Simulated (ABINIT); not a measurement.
# Quasiparticle gap of WSe2 (P6_3/mmc) in ABINIT, part 2 of 2

Aim: the G0W0 gap of WSe2 (P6_3/mmc) on PBE, step by step.

ABINIT 10.8.3; PBE and many-body steps on it, plane waves. Known limits of the many-body steps: not at the basis limit; no spin-orbit coupling; coarse k mesh.

So far. Step 2 (Ground state): The gap is indirect, with the least direct gap 0.55 eV higher. Step 3 (Empty states on the mesh, 3×3×1 mesh, 190 bands): On this mesh the gap is 1.330 eV. The earlier step found 0.978 eV, so this mesh misses an edge.

The database entry behind the starting cell differs from later determinations by our own check (a about 0.2 % long), so it need not match the best structure at ambient conditions.

## (4) Screening, 3×3×1 mesh, 174 bands, screening to 106.1 eV

The RPA dielectric matrix is built and inverted for each q.

This step: RPA screening on PBE, plane waves, norm-conserving pseudopotentials.

The input, run.abi:

```
acell 3*1.0 Angstrom
rprim 
  3.290000000028 -0.000000000007 0.000000000000
  -1.645000000008 2.849223578479 0.000000000000
  0.000000000000 0.000000000000 12.970000000000
ntypat 2
znucl 74 34
natom 6
typat 1 1 2 2 2 2
xred 
  0.333333333333 0.666666666667 0.250000000000
  0.666666666667 0.333333333333 0.750000000000
  0.333333333333 0.666666666667 0.621000000000
  0.666666666667 0.333333333333 0.121000000000
  0.333333333333 0.666666666667 0.879000000000
  0.666666666667 0.333333333333 0.379000000000
pp_dirpath "pseudos"
pseudos "W.upf, Se.upf"
ecut 58
ngkpt 3 3 1
nshiftk 1
shiftk 0 0 0
kptopt 1
chksymbreak 0
istwfk *1
occopt 1
irdwfk 1
optdriver 3
nband 174
ecuteps 3.9
inclvkb 2
awtr 1
symchi 1
indata_prefix "in"
outdata_prefix "out"
tmpdata_prefix "tmp"
```

Started as:

```sh
$ OMP_NUM_THREADS=1 mpirun -n 4 abinit run.abi > log
```

Numbers of over 12 decimals in the logs are rounded to 6 here.

Output:

```text
.Version 10.8.3 of ABINIT. v10.8.2 released Aug 2026.

 Symmetries : space group P6_3/m m c (#194); Bravais hP (primitive hexag.)
[... echo of the input left out ...]
== DATASET  1 ==================================================================
-   mpi_nproc: 4, omp_nthreads: 1 (-1 if OMP is not activated)

--- !DatasetInfo
iteration_state: {dtset: 1, }
dimensions: {natom: 6, nkpt: 3, mband: 174, nsppol: 1, nspinor: 1, nspden: 1, mpw: 17365, }
cutoff_energies: {ecut:  58.0, pawecutdg:  -1.0, }
electrons: {nelect:   1.24000000E+02, charge:   0.00000000E+00, occopt:   1.00000000E+00, tsmear:   1.00000000E-02, }

 SCREENING: Calculation of the susceptibility and dielectric matrices

 Based on a program developped by R.W. Godby, V. Olevano, G. Onida, and L. Reining.
 Incorporated in ABINIT by V. Olevano, G.-M. Rignanese, and M. Torrent.
.Using double precision arithmetic ; gwpc =  8

[... cell and pseudopotentials left out ...]
--------------------------------------------------------------------------------

 ==== K-mesh for the wavefunctions ====
 Number of points in the irreducible wedge :     3
[... list of points left out ...]
 Together with 24 symmetry operations and time-reversal symmetry
 yields     9 points in the full Brillouin Zone.

 ==== Q-mesh for the screening function ====
 Number of points in the irreducible wedge :     3
[... list of points left out ...]
 Together with 24 symmetry operations and time-reversal symmetry
 yields     9 points in the full Brillouin Zone.

 setmesh: FFT mesh size selected  =    24x   24x  108
          total number of points  =        62208

 vcoul_init : cutoff-mode = AUXILIARY_FUNCTION
 q-points for optical limit:   1
     1)      0.000010    0.000020    0.000030

- screening: taking advantage of time-reversal symmetry
- Maximum band index for partially occupied states nbvw = 62
- Remaining bands to be divided among processors   nbcw = 112
- Number of bands treated by each node ~28

 Number of electrons calculated from density =  124.0000; Expected =  124.0000
 average of density, n =  0.151134
 r_s =    1.1646
 omega_plasma =   37.5005 [eV]

 calculating chi0 at frequencies [eV] :
  1    0.000000E+00    0.000000E+00
  2    0.000000E+00    3.750049E+01

--------------------------------------------------------------------------------
  q-point number  1        q = ( 0.000000, 0.000000, 0.000000) [r.l.u.]
--------------------------------------------------------------------------------
[... chi0 elements left out ...]
 For q-point:  0.000010 0.000020 0.000030
  dielectric constant =  18.8653
  dielectric constant without local fields =  21.0123

  Average fulfillment of the sum rule on Im[epsilon] for q-point    1 :     40.31  [%]
[... wings left out ...]
  q-point number  2        q = ( 0.333333, 0.000000, 0.000000) [r.l.u.]
--------------------------------------------------------------------------------
[... chi0 elements left out ...]
  Average fulfillment of the sum rule on Im[epsilon] for q-point    2 :     38.07  [%]

 [... 1 further q-points ...]
```

Elapsed: 1.8 min, on 4 MPI ranks of Arm Neoverse V2, shared host; peak memory 2.5 GiB; 7.2 min of CPU time.

Numbers from this step:

```yaml
eps_infinity_with_local_fields_on_this_mesh_along_the_program_s_q_direction: 18.87
the_same_without_local_fields: 21.01
plasma_frequency: 37.50 eV
plane_waves_in_the_screening_matrix: 291
```

Local fields lower ε∞ by 10 %. On a Γ-centred mesh this coarse the value itself is usually too large, while a short band sum pulls it down.

## (5) Self-energy, 3×3×1 mesh, 174 bands, screening to 106.1 eV

The self-energy is evaluated for the states that the input lists, and the levels follow from it, in one-shot runs by the linearised quasiparticle equation.

This step: G0W0 on PBE, plane waves, norm-conserving pseudopotentials.

Changes to run.abi since step 4:

```diff
@@ -27,8 +27,17 @@
 irdwfk 1
-optdriver 3
+optdriver 4
 nband 174
+gwcalctyp 0
+ecutsigx 58
+symsigma 1
+nkptgw 2
+kptgw 
+  0.0000000000 0.0000000000 0.0000000000
+  0.3333333333 0.3333333333 0.0000000000
+bdgw 
+  61 64
+  61 64
 ecuteps 3.9
-inclvkb 2
-awtr 1
-symchi 1
+irdscr 1
+ppmodel 1
 indata_prefix "in"
```

Output:

```text
.Version 10.8.3 of ABINIT. v10.8.2 released Aug 2026.

 Symmetries : space group P6_3/m m c (#194); Bravais hP (primitive hexag.)
[... echo of the input left out ...]
== DATASET  1 ==================================================================
-   mpi_nproc: 4, omp_nthreads: 1 (-1 if OMP is not activated)

--- !DatasetInfo
iteration_state: {dtset: 1, }
dimensions: {natom: 6, nkpt: 3, mband: 174, nsppol: 1, nspinor: 1, nspden: 1, mpw: 17365, }
cutoff_energies: {ecut:  58.0, pawecutdg:  -1.0, }
electrons: {nelect:   1.24000000E+02, charge:   0.00000000E+00, occopt:   1.00000000E+00, tsmear:   1.00000000E-02, }

 SIGMA: Calculation of the GW corrections

 Based on a program developped by R.W. Godby, V. Olevano, G. Onida, and L. Reining.
 Incorporated in ABINIT by V. Olevano, G.-M. Rignanese, and M. Torrent.
.Using double precision arithmetic ; gwpc =  8

[... cell and pseudopotentials left out ...]
--------------------------------------------------------------------------------

 ==== K-mesh for the wavefunctions ====
 Number of points in the irreducible wedge :     3
[... list of points left out ...]
 Together with 24 symmetry operations and time-reversal symmetry
 yields     9 points in the full Brillouin Zone.

 ==== Q-mesh for screening function ====
 Number of points in the irreducible wedge :     3
[... list of points left out ...]
 Together with 24 symmetry operations and time-reversal symmetry
 yields     9 points in the full Brillouin Zone.

 vcoul_init : cutoff-mode = AUXILIARY_FUNCTION
 q-points for optical limit:   1
     1)      0.000010    0.000020    0.000030
 setmesh: FFT mesh size selected  =    40x   40x  180
          total number of points  =       288000

 Number of electrons calculated from density =  124.0000; Expected =  124.0000
 average of density, n =  0.151134
 r_s =    1.1646
 omega_plasma =   37.5005 [eV]

 === KS Band Gaps ===
  >>>> For spin  1
   Minimum direct gap =   1.5238 [eV], located at k-point      :   0.3333  0.3333  0.0000
   Fundamental gap    =   1.3302 [eV], Top of valence bands at :   0.0000  0.0000  0.0000
                                       Bottom of conduction at :   0.3333  0.3333  0.0000
 SIGMA fundamental parameters:
 PLASMON POLE MODEL  1
 number of plane-waves for SigmaX                17365
 number of plane-waves for SigmaC and W            291
 number of plane-waves for wavefunctions         17365
 number of bands                                   174
 number of independent spin polarizations            1
 number of spinorial components                      1
 number of k-points in IBZ                           3
 number of q-points in IBZ                           3
 number of symmetry operations                      24
 number of k-points in BZ                            9
 number of q-points in BZ                            9
 number of frequencies for dSigma/dE                 9
 frequency step for dSigma/dE [eV]                0.25
 number of omega for Sigma on real axis              0
 max omega for Sigma on real axis  [eV]           0.00
 zcut for avoiding poles [eV]                     0.10

 EPSILON^-1 parameters (SCR file):
 dimension of the eps^-1 matrix on file            291
 dimension of the eps^-1 matrix used               291
 number of plane-waves for wavefunctions         17365
 number of bands                                   174
 number of q-points in IBZ                           3
 number of frequencies                               2
 number of real frequencies                          1
 number of imag frequencies                          1

 matrix elements of self-energy operator (all in [eV])

 Perturbative Calculation

--- !SelfEnergy_ee
iteration_state: {dtset: 1, }
kpoint     : [   0.000,    0.000,    0.000, ]
spin       : 1
KS_gap     :    2.641
QP_gap     :    3.117
Delta_QP_KS:    0.477
data: !SigmaeeData |
     Band     E0 <VxcDFT>   SigX SigC(E0)      Z dSigC/dE  Sig(E)    E-E0       E
       61   8.758 -14.826 -17.379   2.401   0.804  -0.244 -14.948  -0.122   8.636
       62   9.827 -16.046 -16.694   1.098   0.796  -0.257 -15.689   0.357  10.184
       63  12.468 -15.994 -11.310  -3.644   0.801  -0.248 -15.161   0.834  13.302
       64  12.468 -15.994 -11.310  -3.644   0.801  -0.248 -15.161   0.834  13.302

--- !SelfEnergy_ee
iteration_state: {dtset: 1, }
kpoint     : [   0.333,    0.333,    0.000, ]
spin       : 1
KS_gap     :    1.524
QP_gap     :    2.141
Delta_QP_KS:    0.617
data: !SigmaeeData |
     Band     E0 <VxcDFT>   SigX SigC(E0)      Z dSigC/dE  Sig(E)    E-E0       E
       61   9.388 -14.952 -16.073   1.414   0.796  -0.257 -14.718   0.234   9.621
       62   9.634 -15.594 -16.603   1.400   0.795  -0.258 -15.283   0.311   9.944
       63  11.158 -16.260 -11.196  -3.893   0.792  -0.263 -15.333   0.928  12.085
       64  11.158 -16.260 -11.196  -3.893   0.792  -0.263 -15.333   0.928  12.085

== END DATASET(S) ==============================================================
================================================================================

 -outvars: echo values of variables after computation  --------
           etotal      0.0000000000E+00
            nband         174
             nkpt           3
          spgroup         194
 [... the other variables as echoed above ...]

 Calculation completed.
```

Elapsed: 13 s, on 4 MPI ranks; peak memory 1.9 GiB; 50 s of CPU time.

Numbers from this step:

```
G0W0 gap on the points computed              : 1.901 eV
starting gap on the mesh                     : 1.330 eV
k of the valence top                         : 0, 0, 0
k of the conduction bottom                   : 0.3333, 0.3333, 0
Z at the valence top                         : 0.796
Z at the conduction bottom                   : 0.792
least direct G0W0 gap on the computed points : 2.141 eV
```

The gap on the mesh goes from 1.33 eV to 1.90 eV, a correction of +0.57 eV. The start differs from the 0.98 eV found before because the two sample other k points.

Limits: finite bands, cutoff and mesh; no spin-orbit coupling; coarse k mesh. v1 is the top filled band, c1 the lowest empty one. The levels before and after the correction (eV, zero at the valence-band top of each column):

```csv
,conduction bottom,valence top
Kohn-Sham,1.33,0.00
G0W0,1.90,0.00
```

```csv
,level,energy (eV)
Kohn-Sham,Γ v2,-1.070
Kohn-Sham,Γ v1,0.000
Kohn-Sham,Γ c1-c2,2.641
Kohn-Sham,(0.333 0.333 0) v2,-0.440
Kohn-Sham,(0.333 0.333 0) v1,-0.194
Kohn-Sham,(0.333 0.333 0) c1-c2,1.330
G0W0,Γ v2,-1.548
G0W0,Γ v1,0.000
G0W0,Γ c1-c2,3.118
G0W0,(0.333 0.333 0) v2,-0.563
G0W0,(0.333 0.333 0) v1,-0.240
G0W0,(0.333 0.333 0) c1-c2,1.901
```

## (6) Where the time went

Times are wall times on the hardware named with each run, good to a factor of about two.

```csv
step,time,share,memory (GiB)
ground state,4.2 min,48 %,0.95
empty states on the mesh,2.5 min,29 %,0.51
screening,1.8 min,21 %,2.5
self-energy,13 s,2 %,1.9
```

## (7) Summary of results

- PBE gap: 0.98 eV, indirect
- G0W0 gap on the mesh: 1.90 eV
- G0W0 gap over the zone (rigid shift): 1.55 eV
- GW settings: 3×3×1 mesh, 174 bands, screening to 106.1 eV, Godby-Needs plasmon pole
- known limits: not at the basis limit; no spin-orbit coupling; coarse k mesh

G0W0 moves the gap on the mesh from 1.33 eV to 1.90 eV (+0.57 eV), with Z of 0.80 and 0.79 at the edges. The mesh misses the band edges by 0.35 eV in all; a rigid shift gives 1.55 eV for the zone. Local fields lower the RPA ε∞ on this mesh from 21.01 to 18.87; a Γ-centred mesh this coarse tends to raise both, most where the direct gap is narrow, while a short band sum lowers them. Only 2 of the mesh's irreducible points were corrected, so a valley elsewhere could overtake. The dearest step here is «ground state». Bands and cutoff are finite, so the gap is not at the basis limit. The miss can reach some tenths of an eV and take either sign; the mesh is an error of its own. In the G0W0 run levels were corrected at 2 k points alone, so a gap called «on the mesh» is the least over those, and an edge elsewhere would be missed. A denser mesh or path gives a starting gap of 0.98 eV: the GW mesh misses a band edge, so its gaps are not the fundamental one. The 3×3×1 mesh is coarse for this cell, which bears on the long-range parts of exchange and screening. The many-body steps are scalar-relativistic: spin-orbit coupling is not in them.

[Paths, hosts, dates, memory and timing lines, banners, echoed tables and standing remarks are left out of the program output.]

[Logs are printed without paths, hosts, clocks, repeated set-up lines and the standing remarks that a program may print on its own settings, such as how far it seeks lower states.]

[Runs of the session that timed out or met a known fault of the program may be left out.]

[Hosts, paths, dates, database ids (printed as entryN), source tags and the programs' standing remarks are cut or masked in the printed files.]

[G0W0 gaps are taken among the corrected bands and points alone; a level outside them can change the order at an edge.]

[Where the unnamed code stands beside ABINIT at settings called matched, ABINIT's density can come from a denser mesh and the files from another edition; pairs whose starting gaps differed by over 0.03 eV were left out, so agreement reads better than it is.]
